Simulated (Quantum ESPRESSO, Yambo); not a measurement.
An input for Yambo 5.3.0 (WO3 (Pm-3m)):

```
optics
bss
bse
em1s
dipoles
rim_cut
RandQpts= 1000000
RandGvec= 1 RL
Chimod= "HARTREE"
BSKmod= "SEX"
BSEmod= "resonant"
BSSmod= "d"
BSENGexx= 30 Ry
BSENGBlk= 6 Ry
% BSEQptR
 1 | 1 |
%
% BSEBands
 8 | 19 |
%
% BEnRange
 0 | 8 | eV
%
% BDmRange
 0.1 | 0.1 | eV
%
BEnSteps= 161
% BLongDir
 1 | 0 | 0 |
%
% BndsRnXs
 1 | 53 |
%
NGsBlkXs= 6 Ry
% LongDrXs
 1 | 1 | 1 |
%
% KfnQP_E
 0.919 | 1.0 | 1.0 |
%
WRbsWF
```

```sh
OMP_NUM_THREADS=1 mpirun -n 4 yambo -F bse3.in -J bse3 -C bse3 > bse3.log
```

The stored states that it reads are on a 4×4×4 mesh. The structure is cubic, space group Pm-3m (No. 221). Conventional cell: a = 3.806 Å, b = 3.806 Å, c = 3.806 Å, α = 90.00°, β = 90.00°, γ = 90.00°. Nearest to W lie 6 O at 1.90 Å. Nearest to O lie 2 W at 1.90 Å. Farther neighbours and most contacts between anions are not listed.

Estimate wall time and host memory on 4 MPI ranks of Arm Neoverse V1, shared host.

It took 48 s; on shared hardware allow 24 s to 97 s. Peak host memory was 1.4 GiB.

The kernel grows as the square of the matrix size, and full diagonalisation as its cube.

[Paths, hosts, dates, memory and timing lines, banners, echoed tables and standing remarks are left out of the program output.]

[Logs are printed without paths, hosts, clocks, repeated set-up lines and the standing remarks that a program may print on its own settings, such as how far it seeks lower states.]

[Runs of the session that timed out or met a known fault of the program may be left out.]

[Hosts, paths, dates, database ids (printed as entryN), source tags and the programs' standing remarks are cut or masked in the printed files.]

[This study's Quantum ESPRESSO runs used version 7.5.]
